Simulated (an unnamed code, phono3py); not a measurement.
# Calculated records

```cif
data_cdf2
_symmetry_space_group_name_H-M 'Fm-3m'
_symmetry_Int_Tables_number 225
_cell_length_a 5.2974
_cell_length_b 5.2974
_cell_length_c 5.2974
_cell_angle_alpha 90.000
_cell_angle_beta 90.000
_cell_angle_gamma 90.000
_cell_volume 148.66
loop_
_atom_site_label
_atom_site_type_symbol
_atom_site_symmetry_multiplicity
_atom_site_Wyckoff_symbol
_atom_site_fract_x
_atom_site_fract_y
_atom_site_fract_z
_atom_site_occupancy
Cd1 Cd 4 a 0.00000 0.00000 0.00000 1
F1 F 8 c 0.25000 0.75000 0.75000 1
_calc_subject 'CdF2 (Fm-3m): solver, mesh and scattering choices in phono3py'
_calc_method 'DFT LDA, scalar-relativistic, plane waves, PAW; phono3py on the unnamed code's force constants (and 1 further level or step)'
_calc_program 'phono3py 4.10.0 and the unnamed code'
_calc_settings_of_one_run 'third order supercell 3×3×3, 6×6×6 supercell, pair cutoff 2.799 Å, dipole term on, q-mesh of the transport sums 21×21×21, isotopes natural, solver RTA, delta function tetrahedron'
_calc_cost '20 runs, 52 min in all on 16 threads of Arm Neoverse N1, shared host (the runs of this entry)'
_calc_notes 'The last step of the mesh series (23 to 29) moves κ at 300 K by +1.3 %, while the coarsest mesh gives 72 % of the densest value. A measured thermal conductivity near room temperature is 4.3 W/m/K (arXiv:1611.05481); the calculated 4.91 W/m/K differs by +14 %. The relaxed cell is 5 % smaller in volume than the database cell, which stiffens most phonons and usually raises κ; no run here tested that. Four-phonon, defect and boundary scattering, which are left out, would lower the calculated value; thermal expansion is left out too.'
_calc_kappa_at_300_k_rta_natural_isotopes_mesh_21x21x21 '4.95 W/m/K'
_calc_kappa_at_300_k_rta_pure_mesh_21x21x21 '4.98 W/m/K'
_calc_kappa_at_300_k_lbte_mesh_15x15x15 '4.91 W/m/K'
_calc_kappa_at_300_k_with_coherences_mesh_21x21x21 '5.35 W/m/K'
_calc_kappa_at_300_k_no_dipole_term_mesh_21x21x21 '4.96 W/m/K'
```

[Logs are printed without paths, hosts, clocks, repeated set-up lines and the standing remarks that a program may print on its own settings, such as how far it seeks lower states.]

[Hosts, paths, dates, database ids (printed as entryN), source tags and the programs' standing remarks are cut or masked in the printed files.]

[A step with changed settings may run another functional than the one named; its input shows which.]
